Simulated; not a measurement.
**LiAg with a Ag vacancy: spectral function in the small cell's zone**

Wanted: the spectral function A(k,E) of LiAg with a Ag vacancy along the parent's path. Spin–orbit coupling is left out of the bands throughout.

Program: an electronic-structure code. Level of theory: DFT, PBEsol, plane-wave PAW, default files, scalar-relativistic. Results are calculated unless marked as measured.

## 1. The host crystal

It takes space group Pm-3m (No. 221, cubic). The conventional cell has a = 3.168 Å, b = 3.168 Å, c = 3.168 Å, α = 90.00°, β = 90.00°, γ = 90.00°. Nearest to Ag lie 8 Li at 2.74 Å. Nearest to Li lie 8 Ag at 2.74 Å. Farther neighbours are not listed.

## 2. The host crystal

The perfect host is the reference for the supercell.

input.yaml

```yaml
crystal:
  lattice:
    - [3.168, 0.0, 0.0]
    - [0.0, 3.168, 0.0]
    - [0.0, 0.0, 3.168]
  atoms:
    - { symbol: Ag, position: [0.5, 0.5, 0.5] }
    - { symbol: Li, position: [0.0, 0.0, 0.0] }
kpoints:
  mp_grid: { grid: [8, 8, 8] }
scf:
  occupations: { method: fermi_dirac, width: 0.05 }
  n_extra_bands: 4
hamiltonian:
  xc: pbesol
  pseudopotentials: { kind: paw }
output:
  forces: true
  stress: true
```

On the command line:

```console
$ dft run input.yaml --threads 2 --pin off --max-ram 6144MiB --backend cpu --events-out ev --progress --plain --runs-dir out
```

Numbers of over 12 decimals in the logs are rounded to 6 here.

The program printed:

```text
scf.n_extra_bands = 4 over 11 filled bands (N_el = 22.0): the run solves 15 bands
Engine: dft, aarch64-unknown-linux-gnu
Pseudopotentials: kind: paw
Pseudopotential: Ag, paw, valence charge 19, recommended cutoff 420 eV (normal), Ag.paw
Pseudopotential: Li, paw, valence charge 3, recommended cutoff 420 eV (normal), Li.paw
Functional definition: PBEsol
  exchange = pbesol_x
  correlation = pbesol_c
Crystal: 2 atoms, lattice volume = 31.795 Å³
Basis set: ecut = 420 eV, 619 PW (Γ), exchange–correlation on 48×48×48 points (8 copies of the dense FFT grid, shifted against one another)
Bands: 15, of which v1, the nominal top of the filled ones, is band 11 counted from 1 (10 counted from 0)
Symmetry: 48 space group operations
Space group: Pm-3m (ITA 221), of the structure as read, at distance tolerance 3.2e-5 Å
k-points: 35 of 512
Non-local potential: Ag, projectors of the file, l = 0: 3, l = 1: 2, l = 2: 2, l = 3: 1
Non-local potential: Li, projectors of the file, l = 0: 3, l = 1: 2, l = 2: 1
PAW form: soft (Blöchl's): semilocal exchange-correlation on the pseudo side does not see the compensation charge
PAW frozen core: Ag, regenerated for the run's functional, and the local potential with it (the file was generated under x = pbe(κ = 0.804, μ = 0.219515), c = pbe(β = 0.066725))
PAW one-centre angular grid: Ag, 590 points (default); XC on 64 Gauss nodes
PAW one-centre angular grid: Li, 110 points (default); XC on 64 Gauss nodes
Initial density: superposition of atomic densities (neutral atoms: chi_scale 0, normalization atom), corrected by the library's trained network
Initial wavefunctions: pseudopotential atomic-orbital guess
Functional: x = pbesol(κ = 0.804, μ = 0.123457), c = pbesol(β = 0.046)
SCF iter   1: F=—  HF=-7725.632786 eV  |F-HF|=—  |Δ(HF+E_count)|=         —  Δρ=5.62e-3  dr2=9.52e-3  ethr=1.77e-3  ⟨swp⟩=4.9  Hψ=2399  notcnv=0
preconditioner: auto → none  [insulator: Δε(μ)=0.153 eV  Ē_g=10.699 eV  σ=0.050 eV  W_gap=0.54  n_scr=6 (ndim 8)  ℏωp=22.8 eV  f_vac=0.000  D(μ)=0.37/eV (n_scr^D=0)  ε∞_Penn≈5.5]
SCF iter   2: F=—  HF=-7725.631009 eV  |F-HF|=—  |Δ(HF+E_count)|=   1.78e-3  Δρ=3.78e-3  dr2=4.14e-3  ethr=4.33e-5  ⟨swp⟩=2.3  Hψ=1198  notcnv=0  defer=4
SCF iter   3: F=—  HF=-7725.629813 eV  |F-HF|=—  |Δ(HF+E_count)|=   1.20e-3  Δρ=6.66e-4  dr2=3.61e-5  ethr=1.88e-5  ⟨swp⟩=2.1  Hψ=754  notcnv=0  defer=4
SCF iter   4: F=—  HF=-7725.629733 eV  |F-HF|=—  |Δ(HF+E_count)|=   7.91e-5  Δρ=7.17e-5  dr2=7.44e-7  ethr=1.64e-7  ⟨swp⟩=2.0  Hψ=721  notcnv=0  defer=4
iter 5 did not close the SCF: its close was put off for the readings that it lacked (scf_convergence_deferred on its scf_iter line)
SCF iter   5: F=-7725.629728 eV  HF=-7725.629728 eV  |F-HF|=2.74e-10  |Δ(HF+E_count)|=   5.54e-6  Δρ=9.47e-6  dr2=1.65e-8  ethr=3.38e-9  ⟨swp⟩=2.1  Hψ=757  notcnv=0  defer=4
SCF iter   6: F=-7725.629728 eV  HF=-7725.629728 eV  |F-HF|=3.37e-11  |Δ(HF+E_count)|=   3.87e-9  Δρ=1.56e-6  dr2=4.65e-10  ethr=7.49e-11  ⟨swp⟩=1.9  Hψ=1539  notcnv=0
SCF 1 converged in 6 iterations: F = -7725.629728 eV  dr2 = 4.65e-10
  greatest PAW one-centre occupation: 1.001 electrons in one spin orbital (limit 2), on the Ag atom at site 0 (counted from 0), in its partial waves of l = 0
SCF converged after 6 iterations
Free energy (F): -7725.629728 eV
Harris-Foulkes:  -7725.629728 eV  (|F-HF|=3.37e-11)
Internal energy: -7725.626761 eV  (E = F + TS)
E sigma→0 (E₀):  -7725.628245 eV
Entropy (-TS):   -0.002966 eV (-1.483 meV/atom)
Fermi energy:    9.979472 eV
--- Per-component energies (eV) ---
  E_band       = -435.092315
  E_kinetic    = 549.559796
  E_local      = -3002.583106  (includes V_loc(G=0)·N_el)
  E_nonlocal   = 48.886490
  E_hartree    = 1320.042141
  E_xc         = -194.080677
  E_vxc        = -247.823789  (∫ρ·V_xc dr)
  E_paw        = -3854.154734  (= ΣΔE_a)
  E_vpaw       = -423.215571  (= ΣTr[D̂ρ^β])
  E_aug_tail   = 0.000297  (compensation charges beyond the density's cutoff)
  E_ewald      = -2593.619708
  E_core_change = 0.322739  (= ΣΔE_core)
  E_smearing   = -0.002966  (= −TS)
  E_closure    = -0.000000  (closes the sum)
  Σ components = -7725.629728   (vs F -7725.629728, Δ=0.00e0)
--- Forces (eV/Å), atoms counted from 1 ---
  atom   1  Ag     0.00000000     0.00000000     0.00000000
  atom   2  Li    -0.00000000     0.00000000    -0.00000000
  max |Σ_I F_I| component: 1.24e-29 eV/Å
--- Stress (GPa, compression-positive) ---
       -2.494937       0.000000       0.000000
       -0.000000      -2.494937       0.000000
        0.000000       0.000000      -2.494937
  P = ⅓ Tr σ = -2.4949 GPa (-24.949 kbar)
```

The job ended after 2.1 s (2 threads of Arm Neoverse V1, shared host; peak memory 0.32 GiB).

Numbers from this step:

```
free energy             : -7725.6297 eV
energy at zero smearing : -7725.6282 eV
smearing term TS        : 0.002966 eV
Fermi energy            : 9.979 eV
symmetry operations     : 48
pressure                : -2.495 GPa
```

At -2.5 GPa the cell is away from the equilibrium volume of this level: left free, it would shrink.

## 3. Relaxing the atoms

System of this step: Li8Ag7. The cell holds 15 atoms: 7 Ag and 8 Li. Its edges and angles: a = 6.336 Å, b = 6.336 Å, c = 6.336 Å, α = 90.0°, β = 90.0°, γ = 90.0°. It derives from LiAg. How the cell was made: vacancy; removed: Ag. Nearest the centre at fractional (0.750, 0.250, 0.250): Li8 at 2.74 Å, Li11 at 2.74 Å, Li10 at 2.74 Å, Li9 at 2.74 Å, Li12 at 2.74 Å, Li15 at 2.74 Å, Li14 at 2.74 Å, Li13 at 2.74 Å.

Atoms near a foreign or missing neighbour move off the ideal sites, so they are relaxed first.

input.yaml

```yaml
crystal:
  lattice:
    - [6.336, 0.0, 0.0]
    - [0.0, 6.336, 0.0]
    - [0.0, 0.0, 6.336]
  atoms:
    - { symbol: Ag, position: [0.25, 0.25, 0.25] }
    - { symbol: Ag, position: [0.25, 0.25, 0.75] }
    - { symbol: Ag, position: [0.25, 0.75, 0.25] }
    - { symbol: Ag, position: [0.25, 0.75, 0.75] }
    - { symbol: Ag, position: [0.75, 0.25, 0.75] }
    - { symbol: Ag, position: [0.75, 0.75, 0.25] }
    - { symbol: Ag, position: [0.75, 0.75, 0.75] }
    - { symbol: Li, position: [0.0, 0.0, 0.0] }
    - { symbol: Li, position: [0.0, 0.0, 0.5] }
    - { symbol: Li, position: [0.0, 0.5, 0.0] }
    - { symbol: Li, position: [0.0, 0.5, 0.5] }
    - { symbol: Li, position: [0.5, 0.0, 0.0] }
    - { symbol: Li, position: [0.5, 0.0, 0.5] }
    - { symbol: Li, position: [0.5, 0.5, 0.0] }
    - { symbol: Li, position: [0.5, 0.5, 0.5] }
kpoints:
  mp_grid: { grid: [6, 6, 6] }
scf:
  occupations: { method: fermi_dirac, width: 0.05 }
  n_extra_bands: 17
hamiltonian:
  xc: pbesol
  pseudopotentials: { kind: paw }
output:
  forces: true
relax:
  f_tol: 0.04
  max_steps: 40
```

The program printed:

```text
[...]
Crystal: 15 atoms, lattice volume = 254.358 Å³
Basis set: ecut = 420 eV, 4945 PW (Γ), exchange–correlation on 90×90×90 points (8 copies of the dense FFT grid, shifted against one another)
Bands: 96, of which v1, the nominal top of the filled ones, is band 79 counted from 1 (78 counted from 0)
Symmetry: 48 space group operations
[...]
k-points: 20 of 216
[...]
SCF iter   1: F=—  HF=-54281.863075 eV  |F-HF|=—  |Δ(HF+E_count)|=         —  Δρ=5.33e-3  dr2=6.96e-2  ethr=1.77e-3  ⟨swp⟩=5.7  Hψ=6320  notcnv=0  defer=38
[...]
SCF iter   6: F=-54281.839124 eV  HF=-54281.839125 eV  |F-HF|=6.54e-7  |Δ(HF+E_count)|=   1.30e-6  Δρ=1.91e-5  dr2=1.05e-6  ethr=8.62e-9  ⟨swp⟩=2.0  Hψ=5487  notcnv=0
SCF 1 converged in 6 iterations: F = -54281.839124 eV  dr2 = 1.05e-6
[...]
relax step   1: F+E_penalty+E_count = -54281.83912420 eV  Δ(F+E_penalty+E_count) = +0.000e0 eV  max|allowed force component| = 2.039e-2 eV/Å  Δτ_max = 0.0000 Å  (6 SCF iters, dr2 threshold 4.00e-5 eV, accepted)
[...]
iter 1 solved again at ethr=6.66e-10 eV; its pass at ethr=3.10e-3 eV (dr2=1.05e-6 eV) is discarded
[...]
SCF iter   4: F=-54281.839125 eV  HF=-54281.839125 eV  |F-HF|=1.03e-8  |Δ(HF+E_count)|=   1.92e-8  Δρ=2.35e-6  dr2=1.19e-8  ethr=6.37e-11  ⟨swp⟩=3.4  Hψ=5177  notcnv=0
SCF 2 converged in 4 iterations: F = -54281.839125 eV  dr2 = 1.19e-8
[...]
relax step   2: F+E_penalty+E_count = -54281.83912476 eV  Δ(F+E_penalty+E_count) = -5.513e-7 eV  max|allowed force component| = 2.037e-2 eV/Å  Δτ_max = 0.0000 Å  (4 SCF iters, accepted)
SCF converged after 4 iterations
Free energy (F): -54281.839125 eV
[...]
Internal energy: -54281.794430 eV  (E = F + TS)
E sigma→0 (E₀):  -54281.816777 eV
Entropy (-TS):   -0.044695 eV (-2.980 meV/atom)
Fermi energy:    8.832580 eV
[...]
--- Forces (eV/Å), atoms counted from 1 ---
  atom   1  Ag     0.00000000    -0.00000000    -0.00000000
  atom   2  Ag     0.00000000    -0.00000000     0.00000000
  atom   3  Ag     0.00000000    -0.00000000    -0.00000000
  atom   4  Ag     0.00000000    -0.00000000     0.00000000
  atom   5  Ag     0.00000000    -0.00000000     0.00000000
  atom   6  Ag     0.00000000     0.00000000    -0.00000000
  atom   7  Ag     0.00000000     0.00000000     0.00000000
  atom   8  Li    -0.02037020     0.02037020     0.02037020
  atom   9  Li    -0.02037020     0.02037020    -0.02037020
  atom  10  Li    -0.02037020    -0.02037020     0.02037020
  atom  11  Li    -0.02037020    -0.02037020    -0.02037020
  atom  12  Li     0.02037020     0.02037020     0.02037020
  atom  13  Li     0.02037020     0.02037020    -0.02037020
  atom  14  Li     0.02037020    -0.02037020     0.02037020
  atom  15  Li     0.02037020    -0.02037020    -0.02037020
  max |Σ_I F_I| component: 2.78e-17 eV/Å
--- Relaxed structure (2 steps of the walk, 2 accepted, 0 SCFs on fresh bases) ---
  F+E_penalty+E_count = -54281.83912476 eV   max|allowed force component| = 2.037e-2 eV/Å
  atoms:
    - { symbol: Ag, position: [0.25, 0.25, 0.25] }
    - { symbol: Ag, position: [0.25, 0.25, 0.75] }
    - { symbol: Ag, position: [0.25, 0.75, 0.25] }
    - { symbol: Ag, position: [0.25, 0.75, 0.75] }
    - { symbol: Ag, position: [0.75, 0.25, 0.75] }
    - { symbol: Ag, position: [0.75, 0.75, 0.25] }
    - { symbol: Ag, position: [0.75, 0.75, 0.75] }
    - { symbol: Li, position: [0.0, 0.0, 0.0] }
    - { symbol: Li, position: [0.0, 0.0, 0.5] }
    - { symbol: Li, position: [0.0, 0.5, 0.0] }
    - { symbol: Li, position: [0.0, 0.5, 0.5] }
    - { symbol: Li, position: [0.5, 0.0, 0.0] }
    - { symbol: Li, position: [0.5, 0.0, 0.5] }
    - { symbol: Li, position: [0.5, 0.5, 0.0] }
    - { symbol: Li, position: [0.5, 0.5, 0.5] }
```

Wall time 23 s (2 threads); peak memory 0.83 GiB.

This run has no spin polarisation although its electron count is odd.

Hardly anything moved in the relaxation; the energy changed by under 0.2 meV an atom.

This step gave:

| Item | Value |
| --- | --- |
| free energy | -54281.8391 eV |
| energy at zero smearing | -54281.8168 eV |
| smearing term TS | 0.04469 eV |
| Fermi energy | 8.833 eV |

(Continued in part 2 of 3.)

[Logs are printed without paths, hosts, clocks, repeated set-up lines and the standing remarks that a program may print on its own settings, such as how far it seeks lower states.]

[Hosts, paths, dates, database ids (printed as entryN), source tags and the programs' standing remarks are cut or masked in the printed files.]

[Maps of the electrostatic potential energy from the program leave out the sawtooth potential of an applied field or a dipole correction, so their vacuum need not be flat; work functions include it.]
